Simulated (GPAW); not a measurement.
An input for GPAW 26.7.0 (SnO2 (Cassiterite)):

```python
import json
import numpy as np
from gpaw.mpi import world
from ase import Atoms
from gpaw import GPAW, PW, FermiDirac

atoms = Atoms(['Sn', 'Sn', 'O', 'O', 'O', 'O'],
    cell=[[4.5913688893, 0.0000000000, 0.0000000000],
      [0.0000000000, 4.5913688893, 0.0000000000],
      [0.0000000000, 0.0000000000, 3.0878845432]],
    scaled_positions=[[0.0000000000, 0.0000000000, 0.0000000000],
      [0.5000000000, 0.5000000000, 0.5000000000],
      [0.3071000000, 0.3071000000, 0.0000000000],
      [0.1929000000, 0.8071000000, 0.5000000000],
      [0.6929000000, 0.6929000000, 0.0000000000],
      [0.8071000000, 0.1929000000, 0.5000000000]],
    pbc=(True, True, True))
calc = GPAW(mode=PW(600),
    xc='PBE',
    kpts={'size': (6, 6, 8), 'gamma': True},
    occupations=FermiDirac(0.001),
    nbands=-9,
    convergence={'density': 1e-6, 'bands': -3},
    maxiter=100,
    txt='gs.txt')
atoms.calc = calc
res = {'energy': atoms.get_potential_energy()}
kpts = calc.get_ibz_k_points()
res['kpts'] = kpts
res['eigenvalues'] = [calc.get_eigenvalues(kpt=k) for k in range(len(kpts))]
res['n_electrons'] = calc.get_number_of_electrons()
calc.write('gs.gpw')

if world.rank == 0:
    with open('result.json', 'w') as f:
        json.dump(res, f, default=lambda x: x.tolist())
```

```sh
mpirun -n 4 gpaw python run.py
```

Q: Estimate wall time and host memory on 4 MPI ranks of Arm Neoverse V1, shared host.

It took 50 s; on shared hardware allow 25 s to 1.7 min. Peak host memory was 0.79 GiB.

[Paths, hosts, dates, memory and timing lines, banners, echoed tables and standing remarks are left out of the program output.]

[Logs are printed without paths, hosts, clocks, repeated set-up lines and the standing remarks that a program may print on its own settings, such as how far it seeks lower states.]

[Runs of the session that timed out or met a known fault of the program may be left out.]

[Hosts, paths, dates, database ids (printed as entryN), source tags and the programs' standing remarks are cut or masked in the printed files.]
